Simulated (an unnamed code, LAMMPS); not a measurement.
## Convergence of a linear-scaling basis for amorphous polyacrylonitrile (as short chains C14N4H18) at 540 K (108 atoms)

Wanted: errors and times of a linear-scaling basis for amorphous polyacrylonitrile (as short chains C14N4H18) at 540 K (108 atoms). A setting counts as converged where the r.m.s. difference of forces stays under 1 % of the r.m.s. force.

Method: Kohn-Sham DFT, PBE+D3(BJ), PAW (set soft_2), plane waves, in the unnamed code.

**1. The starting structure**

The cell holds 108 atoms: 42 C, 12 N and 54 H. Cell: a = 10.877 Å, b = 10.877 Å, c = 10.877 Å, α = 90.0°, β = 90.0°, γ = 90.0°. 3 polyacrylonitrile chains of 4 units with methyl end groups placed at random, at 0.938 g/cm³; overlaps pushed apart, then 20 ps at 800 K with MMFF94 bonds, angles, torsions, charges and radii (Halgren, J. Comput. Chem. 17, 490 (1996)) in harmonic and 12-6 forms. Snapshot after 30 ps at 540 K and fixed volume.

What the set-up can't give: The network of contacts between molecules at the start is that of the classical potential that made the cell, and needn't be the one that DFT or experiment would give. The density was typed from a rule of thumb and may lie off the real one at this temperature. Only the Γ point is sampled, in a cell whose shortest periodic width is 11 Å.

**2. Making the structure**

A classical potential supplies the starting structure, since it reaches far longer times than DFT.

This step: classical MD, MMFF94 bonds, angles, torsions, charges and radii (Halgren, J. Comput. Chem. 17, 490 (1996)) in harmonic and 12-6 forms; charges of ions scaled by 0.8 (LAMMPS 22 Jul 2025 - Update 4).

Input file in.lmp:

```
# amorphous polyacrylonitrile
units real
atom_style full
boundary p p p
bond_style harmonic
angle_style harmonic
dihedral_style opls
improper_style harmonic
special_bonds lj 0 0 0.5 coul 0 0 0.75
read_data data.lmp
neigh_modify delay 0 every 1 check yes one 4000
comm_modify cutoff 12.0
timestep 0.5
thermo_style custom step time temp pe press density
thermo_modify norm yes
# push overlapping molecules apart
pair_style soft 2.6
pair_coeff * * 0.0
variable a equal ramp(1,60)
fix ad all adapt 1 pair soft a * * v_a
velocity all create 800 652225 mom yes dist gaussian
fix lim all nve/limit 0.03
fix lan all langevin 800 800 50 652226 zero yes
thermo 1000
run 3000 post no
unfix ad
pair_style lj/cut/coul/long 9.0
pair_modify mix arithmetic tail yes
pair_coeff 1 1 0.0678 3.3680   # C
pair_coeff 2 2 0.0678 3.5530   # C
pair_coeff 3 3 0.0721 3.3270   # N
pair_coeff 4 4 0.0216 2.5400   # H
kspace_style pppm 1.0e-4
thermo 100
# [... 16 lines left out ...]
compute msd all msd com yes
thermo 7500
fix md all nvt temp 540 540 100
run 30000 post no
print "== T540: mean square displacement over the hold $(c_msd[4]:%.2f) A^2"
unfix md
uncompute msd
write_dump all custom T540.dump id type xs ys zs modify sort id
```

Command:

```sh
lmp -in in.lmp -log none -nocite
```

Numbers of over 12 decimals in the logs are rounded to 6 here.

What it wrote:

```text
LAMMPS (22 Jul 2025 - Update 4)
Reading data file ...
  orthogonal box = (0 0 0) to (10.87734 10.87734 10.87734)
  108 atoms
  orthogonal box = (0 0 0) to (10.87734 10.87734 10.87734)
  105 bonds
  192 angles
  243 dihedrals
   Step          Time           Temp          PotEng         Press         Density
         0   0              800            0.40770924    -10478.674      0.93799866
      1000   500            631.64945      2.5544166      25236.2        0.93799866
      2000   1000           583.5053       2.6982726      27312.43       0.93799866
      3000   1500           715.95684      2.4906962      24677.738      0.93799866
[... 32 lines left out ...]
   Step          Time           Temp          PotEng         Press         Density
[... 4 lines left out ...]
   Step          Time           Temp          PotEng         Press         Density
[... 2 lines left out ...]
     52500   51500          441.61731      0.52560183     10612.456      0.93799866
     60000   59000          585.90569      0.53771499    -102.01432      0.93799866
     67500   66500          553.91056      0.71980325    -5270.6497      0.93799866
     72000   71000          504.06715      0.36628898     1997.4473      0.93799866
== T540: mean square displacement over the hold 12.43 A^2
```

The input also reads data.lmp (atoms, bonds and types; not printed here).

**3. Plane-wave single point**

The first run fixes the reference, at a cutoff of 420 eV.

Input file input.yaml:

```yaml
crystal:
  lattice:
    - [10.87734, 0.0, 0.0]
    - [0.0, 10.87734, 0.0]
    - [0.0, 0.0, 10.87734]
  atoms:
    - { symbol: C, position: [0.72823, 0.31198, 0.21239] }
    - { symbol: C, position: [0.7727, 0.17889, 0.18169] }
    - { symbol: C, position: [0.79094, 0.16882, 0.03988] }
    - { symbol: C, position: [0.85469, 0.04903, 0.01545] }
    - { symbol: "N", position: [0.90897, 0.95982, 0.99243] }
    - { symbol: C, position: [0.67411, 0.1831, 0.96165] }
    - { symbol: C, position: [0.7034, 0.17523, 0.82758] }
    - { symbol: C, position: [0.8115, 0.23867, 0.78018] }
    - { symbol: "N", position: [0.88814, 0.27253, 0.71517] }
    - { symbol: C, position: [0.60474, 0.19846, 0.7368] }
    - { symbol: C, position: [0.484, 0.1477, 0.78021] }
    - { symbol: C, position: [0.3901, 0.19611, 0.69542] }
    - { symbol: "N", position: [0.32181, 0.22459, 0.61922] }
    - { symbol: C, position: [0.49108, 0.00467, 0.77216] }
    - { symbol: C, position: [0.37054, 0.93471, 0.79618] }
    - { symbol: C, position: [0.29297, 0.9851, 0.89905] }
    - { symbol: "N", position: [0.22022, 0.02253, 0.96979] }
    - { symbol: C, position: [0.3993, 0.81225, 0.84214] }
    - { symbol: H, position: [0.716, 0.31655, 0.30916] }
    - { symbol: H, position: [0.79551, 0.38349, 0.18449] }
    - { symbol: H, position: [0.63312, 0.33391, 0.1897] }
    - { symbol: H, position: [0.86233, 0.16478, 0.22564] }
    - { symbol: H, position: [0.70818, 0.10937, 0.21312] }
    - { symbol: H, position: [0.85016, 0.24601, 0.01957] }
    - { symbol: H, position: [0.6055, 0.11399, 0.98949] }
    - { symbol: H, position: [0.64057, 0.26772, 0.97448] }
    - { symbol: H, position: [0.71923, 0.0871, 0.81156] }
    - { symbol: H, position: [0.58822, 0.29296, 0.73483] }
    - { symbol: H, position: [0.61925, 0.15417, 0.64816] }
    - { symbol: H, position: [0.46554, 0.18886, 0.87265] }
    - { symbol: H, position: [0.56078, 0.98166, 0.83944] }
    - { symbol: H, position: [0.54135, 0.98429, 0.68757] }
    - { symbol: H, position: [0.32028, 0.93217, 0.70764] }
    - { symbol: H, position: [0.31282, 0.75419, 0.83431] }
    - { symbol: H, position: [0.44688, 0.81898, 0.93244] }
    - { symbol: H, position: [0.46633, 0.76557, 0.78096] }
    - { symbol: C, position: [0.22568, 0.6324, 0.07491] }
    - { symbol: C, position: [0.24638, 0.59115, 0.2055] }
    - { symbol: C, position: [0.1526, 0.49747, 0.26048] }
    - { symbol: C, position: [0.0441, 0.5695, 0.28397] }
    - { symbol: "N", position: [0.95855, 0.62735, 0.30717] }
    - { symbol: C, position: [0.12185, 0.38735, 0.18242] }
    - { symbol: C, position: [0.22312, 0.29002, 0.15627] }
    - { symbol: C, position: [0.31445, 0.33182, 0.06571] }
    - { symbol: "N", position: [0.39071, 0.36099, 0.99374] }
    - { symbol: C, position: [0.28695, 0.24138, 0.2822] }
    - { symbol: C, position: [0.28505, 0.1008, 0.31097] }
    - { symbol: C, position: [0.36253, 0.03458, 0.22428] }
    - { symbol: "N", position: [0.42965, 0.96908, 0.17094] }
    - { symbol: C, position: [0.1594, 0.03988, 0.29835] }
    - { symbol: C, position: [0.10301, 0.06192, 0.42559] }
    - { symbol: C, position: [0.04941, 0.18873, 0.4194] }
    - { symbol: "N", position: [0.02119, 0.29112, 0.41881] }
    - { symbol: C, position: [0.99816, 0.9648, 0.42653] }
    - { symbol: H, position: [0.13444, 0.65039, 0.04814] }
    - { symbol: H, position: [0.25621, 0.56918, 0.00919] }
    - { symbol: H, position: [0.28481, 0.7032, 0.04736] }
    - { symbol: H, position: [0.24399, 0.67295, 0.26603] }
    - { symbol: H, position: [0.33277, 0.54296, 0.21787] }
    - { symbol: H, position: [0.17637, 0.47562, 0.36284] }
    - { symbol: H, position: [0.0783, 0.41148, 0.09369] }
    - { symbol: H, position: [0.03725, 0.34449, 0.2218] }
    - { symbol: H, position: [0.18532, 0.20931, 0.11866] }
    - { symbol: H, position: [0.24472, 0.27509, 0.37218] }
    - { symbol: H, position: [0.38473, 0.27182, 0.27566] }
    - { symbol: H, position: [0.32417, 0.08312, 0.40198] }
    - { symbol: H, position: [0.15449, 0.94476, 0.27252] }
    - { symbol: H, position: [0.10427, 0.08159, 0.22974] }
    - { symbol: H, position: [0.1428, 0.03659, 0.51636] }
    - { symbol: H, position: [0.94201, 0.97263, 0.34684] }
    - { symbol: H, position: [0.04161, 0.86414, 0.42734] }
    - { symbol: H, position: [0.93882, 0.96894, 0.50667] }
    - { symbol: C, position: [0.64835, 0.69861, 0.2001] }
    - { symbol: C, position: [0.59254, 0.76818, 0.30626] }
    - { symbol: C, position: [0.59311, 0.71068, 0.44187] }
    - { symbol: C, position: [0.50476, 0.61483, 0.44793] }
    - { symbol: "N", position: [0.43044, 0.53666, 0.45632] }
    - { symbol: C, position: [0.7231, 0.65898, 0.46814] }
    [... 24 atom lines left out ...]
    - { symbol: H, position: [0.08195, 0.56392, 0.86677] }
    - { symbol: H, position: [0.00775, 0.44314, 0.7821] }
    - { symbol: H, position: [0.12639, 0.47514, 0.59636] }
    - { symbol: H, position: [0.34383, 0.46289, 0.67644] }
    - { symbol: H, position: [0.28423, 0.52806, 0.81894] }
    - { symbol: H, position: [0.23538, 0.38073, 0.78914] }
kpoints:
  mp_grid: { grid: [1, 1, 1] }
hamiltonian:
  xc: pbe
  dispersion: d3bj
scf:
  occupations: { method: fixed }
output:
  forces: true
  stress: true
  populations: intrinsic
  dos:
    method: { smearing: { sigma: 0.08 } }
    de: 0.1
    projected: { site_lists: { C: [C], H: [H], "N": ["N"] } }
  eigenvalues: true
  write_density: true
  write_potential: true
  volumetric_format: npy
  elf: true
```

Command:

```sh
dft run input.yaml --threads 4 --pin off --max-ram 8192MiB --backend cpu --events-out ev --progress --plain --runs-dir out
```

What it wrote:

```text
Engine: dft, aarch64-unknown-linux-gnu
Pseudopotentials: kind: paw
Pseudopotential: C, paw, valence charge 4, recommended cutoff 420 eV (normal), C.paw
Pseudopotential: N, paw, valence charge 5, recommended cutoff 420 eV (normal), N.paw
Pseudopotential: H, paw, valence charge 1, recommended cutoff 420 eV (normal), H.paw
[... 5 lines on functional and potentials left out ...]
Crystal: 108 atoms, lattice volume = 1286.969 Å³
Basis set: ecut = 420 eV, 25269 PW (Γ), exchange–correlation on 150×150×150 points (8 copies of the dense FFT grid, shifted against one another)
Bands: 249, of which v1, the nominal top of the filled ones, is band 141 counted from 1 (140 counted from 0)
Symmetry: 1 space group operations
Space group: P1 (ITA 1), of the structure as read, at distance tolerance 1.1e-4 Å
k-points: 1
[... 7 lines on functional and potentials left out ...]
Initial density: superposition of atomic densities (neutral atoms: chi_scale 0, normalization atom), corrected by the library's trained network
Initial wavefunctions: pseudopotential atomic-orbital guess
Functional: x = pbe(κ = 0.804, μ = 0.219515), c = pbe(β = 0.066725)
SCF iter   1: F=—  HF=-16004.393609 eV  |F-HF|=—  |Δ(HF+E_count)|=         —  Δρ=4.59e-3  dr2=4.27e-1  ethr=1.77e-3  ⟨swp⟩=5.0  Hψ=864  notcnv=0  defer=104
preconditioner: auto → Resta (q_TF=auto, 2.118 Å⁻¹)  ε∞=2.4  [insulator: Δε(μ)=5.779 eV  Ē_g=14.846 eV  n_scr=202 (ndim 8)  ℏωp=17.4 eV  f_vac=0.274  ε∞_Penn≈2.4]
SCF iter   2: F=—  HF=-16004.359981 eV  |F-HF|=—  |Δ(HF+E_count)|=   3.36e-2  Δρ=2.54e-3  dr2=1.08e-1  ethr=1.52e-4  ⟨swp⟩=2.0  Hψ=423  notcnv=0  defer=106
SCF iter   3: F=—  HF=-16004.358841 eV  |F-HF|=—  |Δ(HF+E_count)|=   1.14e-3  Δρ=1.55e-3  dr2=4.50e-2  ethr=3.83e-5  ⟨swp⟩=3.0  Hψ=289  notcnv=0  defer=106
SCF iter   4: F=—  HF=-16004.355961 eV  |F-HF|=—  |Δ(HF+E_count)|=   2.88e-3  Δρ=4.54e-4  dr2=4.33e-3  ethr=1.60e-5  ⟨swp⟩=3.0  Hψ=289  notcnv=0  defer=106
SCF iter   5: F=—  HF=-16004.355785 eV  |F-HF|=—  |Δ(HF+E_count)|=   1.75e-4  Δρ=2.31e-4  dr2=8.80e-4  ethr=1.53e-6  ⟨swp⟩=2.0  Hψ=287  notcnv=0  defer=106
SCF iter   6: F=—  HF=-16004.355718 eV  |F-HF|=—  |Δ(HF+E_count)|=   6.73e-5  Δρ=1.59e-4  dr2=4.13e-4  ethr=3.12e-7  ⟨swp⟩=2.0  Hψ=289  notcnv=0  defer=106
SCF iter   7: F=—  HF=-16004.355649 eV  |F-HF|=—  |Δ(HF+E_count)|=   6.92e-5  Δρ=3.10e-5  dr2=1.51e-5  ethr=1.47e-7  ⟨swp⟩=2.0  Hψ=285  notcnv=0  defer=105
SCF iter   8: F=—  HF=-16004.354296 eV  |F-HF|=—  |Δ(HF+E_count)|=   1.35e-3  Δρ=2.04e-5  dr2=6.57e-6  ethr=5.37e-9  ⟨swp⟩=2.0  Hψ=390  notcnv=0  defer=105
SCF iter   9: F=—  HF=-16004.354295 eV  |F-HF|=—  |Δ(HF+E_count)|=   1.28e-6  Δρ=6.75e-6  dr2=6.45e-7  ethr=2.33e-9  ⟨swp⟩=2.0  Hψ=287  notcnv=0  defer=105
SCF iter  10: F=-16004.354295 eV  HF=-16004.354295 eV  |F-HF|=2.60e-8  |Δ(HF+E_count)|=   8.25e-8  Δρ=2.10e-6  dr2=6.69e-8  ethr=3.55e-11  ⟨swp⟩=20.0  Hψ=2411  notcnv=0
SCF 1 converged in 10 iterations: F = -16004.354295 eV  dr2 = 6.69e-8
  greatest PAW one-centre occupation: 0.844 electrons in one spin orbital (limit 2), on the N atom at site 88 (counted from 0), in its partial waves of l = 0
WARN: The input density's exchange-correlation potential varies sharply where the density is thin. Do not read a vacuum level from v_tot or v_xc, or from such a field of the output density. On a cell that repeats whose density bears no net charge and no dipole along the vacuum's axis use v_es (v_loc + v_h of the components); [...]
SCF converged after 10 iterations
Free energy (F): -16004.354295 eV
Harris-Foulkes:  -16004.354295 eV  (|F-HF|=2.60e-8)
Internal energy: -16004.354295 eV  (E = F + TS)
E sigma→0 (E₀):  -16004.354295 eV
Fermi energy:    -2.587116 eV
--- Per-component energies (eV) ---
  E_band       = -2236.509401
  E_kinetic    = 6090.842665
  E_local      = -19758.516845  (includes V_loc(G=0)·N_el)
  E_nonlocal   = 1815.038682
  E_hartree    = 7088.992252
  E_xc         = -3201.700143
  E_vxc        = -4006.396093  (∫ρ·V_xc dr)
  E_paw        = -5731.837458  (= ΣΔE_a)
  E_vpaw       = -555.387715  (= ΣTr[D̂ρ^β])
  E_aug_tail   = -0.073744  (compensation charges beyond the density's cutoff)
  E_ewald      = -2301.179226
  E_disp       = -5.920479  (pairwise vdW)
  E_smearing   = -0.000000  (= −TS)
  E_closure    = -0.000000  (closes the sum)
  Σ components = -16004.354295   (vs F -16004.354295, Δ=0.00e0)
--- Forces (eV/Å), atoms counted from 1 ---
  atom   1  C      0.26748750    -0.76190177     0.09168068
  atom   2  C     -0.47208411     1.51782272    -0.83365848
  atom   3  C      0.00083073    -1.46656320     0.85711304
  atom   4  C     -0.05729909     1.07487230    -0.37143373
  atom   5  N     -0.18846321    -0.09369835     0.17780993
  atom   6  C      1.46024388    -2.54999248     0.32729948
  atom   7  C      0.55358102     2.16731207     0.13794180
  atom   8  C     -0.56289643    -0.65029228     0.29326121
  atom   9  N      0.95746371     0.71211743    -0.31388240
  atom  10  C     -1.32467772    -0.04622874     0.02232687
  atom  11  C     -1.27146414    -0.26326962    -0.05181096
  atom  12  C      0.57830836    -0.87955239     0.55697964
  atom  13  N     -0.53834615     0.12084037    -0.62255830
  atom  14  C     -0.25627856     1.63282778     1.02041066
[...]
atom 107  H      0.13667871     0.25220196    -0.28871587
  atom 108  H      0.07753520     1.56237783    -1.57509568
  max |Σ_I F_I| component: 2.02e-4 eV/Å
--- Stress (GPa, compression-positive) ---
        2.114664      -0.224972       0.226048
       -0.224972       2.443284      -0.143350
        0.226048      -0.143350       0.449003
  P = ⅓ Tr σ = 1.6690 GPa (16.690 kbar)
--- Band table (eV) ---
  k-point 0: bands = ["-18.4560", "-18.3393", "-18.2495", "-18.2068", [... 233 levels ...], "9.4276", "9.4464", "9.5109", "9.5902", "9.6194", "9.7000", "9.7173", "9.7421", "9.8059", "9.9008", "9.9838", "10.0099"]
--- intrinsic populations: 108 sites ---
  site symbol       q [e]
     0      C      4.5535
     1      C      4.3037
     2      C      4.1744
[...]
107      H      0.8320
  spilling = -0.000000 (of n_electrons = 282.000000)
```

Elapsed: 12 s, on 4 threads of Arm Neoverse V2, shared host; peak memory 1.3 GiB; 45 s of CPU time.

The column dr2 measures how far the density is from self-consistency, as an energy; F and HF (Harris–Foulkes) agree once it is small.

The program notes that the exchange-correlation potential is rough where the density is thin.

The run gave:

```yaml
free_energy: -16004.3543 eV
free_energy_per_atom: -148.1885 eV/atom
scf_cycles: 10
pressure: 1.669 GPa
r_m_s_force_component: 1.107 eV/Å
longest_force: 5.377 eV/Å
fermi_energy: -2.587 eV
spacing_of_highest_filled_and_lowest_empty_level: 5.788 eV
```

The r.m.s. force component of 1.1 eV/Å and the pressure of 1.7 GPa set the scale for the differences below.

**4. Support functions medium**

With localised support functions most steps grow linearly with size, though the diagonalisation grows faster unless the density matrix is cut; this run measures error and cost at this size.

This step: Kohn-Sham DFT, PBE+D3(BJ), PAW (set soft_2), localised support functions (medium) (unnamed code).

input.yaml, the sections that differ from step 3:

```yaml
scf:
  occupations: { method: fixed }
  eigensolver: { kind: { support_functions: { accuracy: medium } } }
  max_iter: 150
output:
  forces: true
  eigenvalues: true
# crystal, kpoints, hamiltonian: as in step 3
```

What it wrote:

```text
Warning: scf.eigensolver.kind.support_functions: disabling space-group detection — the functions' gradient is summed over unrotated k-points, so no spatial operation reduces the k-mesh or symmetrises the density; time reversal is kept, so that k and −k are solved as one point where they differ and the mesh holds both, and exact exchange and, on two spinor components, a DFT+U term hold to it where the run has them: [...]
settings of this run that can trade accuracy for cost: scf.eigensolver.kind.support_functions [...]
[...]
Crystal: 108 atoms, lattice volume = 1286.969 Å³
Basis set: ecut = 420 eV, 25269 PW (Γ), exchange–correlation on 150×150×150 points (8 copies of the dense FFT grid, shifted against one another)
Bands: 170, of which v1, the nominal top of the filled ones, is band 141 counted from 1 (140 counted from 0)
Symmetry: 1 space group operations
k-points: 1
[...]
SCF iter   1: F=—  HF=-16036.170779 eV  |F-HF|=—  |Δ(HF+E_count)|=         —  Δρ=1.02e-1  dr2=1.50e2  ethr=1.00e-1
[...]
SCF iter  13: F=—  HF=-16004.739819 eV  |F-HF|=—  |Δ(HF+E_count)|=   3.69e-4  Δρ=2.18e-5  dr2=8.97e-6  ethr=6.48e-9  κ⁻¹=1.2e-4(r=7)
SCF iter  14: F=-16004.739817 eV  HF=-16004.739817 eV  |F-HF|=2.57e-7  |Δ(HF+E_count)|=   2.05e-6  Δρ=6.53e-6  dr2=1.18e-6  ethr=3.18e-9
SCF 1 converged in 14 iterations: F = -16004.744281 eV  dr2 = 1.18e-6
[...]
SCF converged after 14 iterations
Stability not checked: this state was not tested for a lower state beside it, because the mixer in use, unlike msr1, does not test its closes by its own steps (another_mixer; see scf.mixing.algorithm and scf.lower_state_search)
Free energy (F): -16004.744281 eV
[...]
Internal energy: -16004.744281 eV  (E = F + TS)
E sigma→0 (E₀):  -16004.744281 eV
Fermi energy:    -2.587633 eV
[...]
Σ components = -16004.744281   (vs F -16004.744281, Δ=0.00e0)
--- Forces (eV/Å), atoms counted from 1 ---
  atom   1  C      0.26315509    -0.75200654     0.09571833
  atom   2  C     -0.47026712     1.50823883    -0.82645847
  atom   3  C      0.00823360    -1.45935283     0.85423655
  atom   4  C     -0.05073785     1.06298031    -0.37445790
[...]
atom 108  H      0.07902350     1.56918735    -1.57766501
  max |Σ_I F_I| component: 4.60e-3 eV/Å
--- Band table (eV) ---
[...]
```

Elapsed: 55 s, on 4 threads; peak memory 2.4 GiB; 3.6 min of CPU time.

The program notes that the band table was not solved further than the SCF left it and it switched symmetry off.

Keys that differ from the reference: support_functions.accuracy = "medium" and scf.max_iter = 150.

Forces differ from the reference by 6.5 meV/Å r.m.s., 0.58 % of their size, within a tolerance of 1 %; the energy by -3.6 meV/atom. It took 55 s and 14 cycles; the reference's time can't be set against it, since the two runs asked for unlike analyses.

(Continued in part 2 of 3.)

[Logs are printed without paths, hosts, clocks, repeated set-up lines and the standing remarks that a program may print on its own settings, such as how far it seeks lower states.]

[Hosts, paths, dates, database ids (printed as entryN), source tags and the programs' standing remarks are cut or masked in the printed files.]

[The MMFF94 radii named for the starting cell were scaled by 0.96; in molecules described by MMFF94, hydrogen bound to N, O or S took a small fixed 12-6 site in their place.]
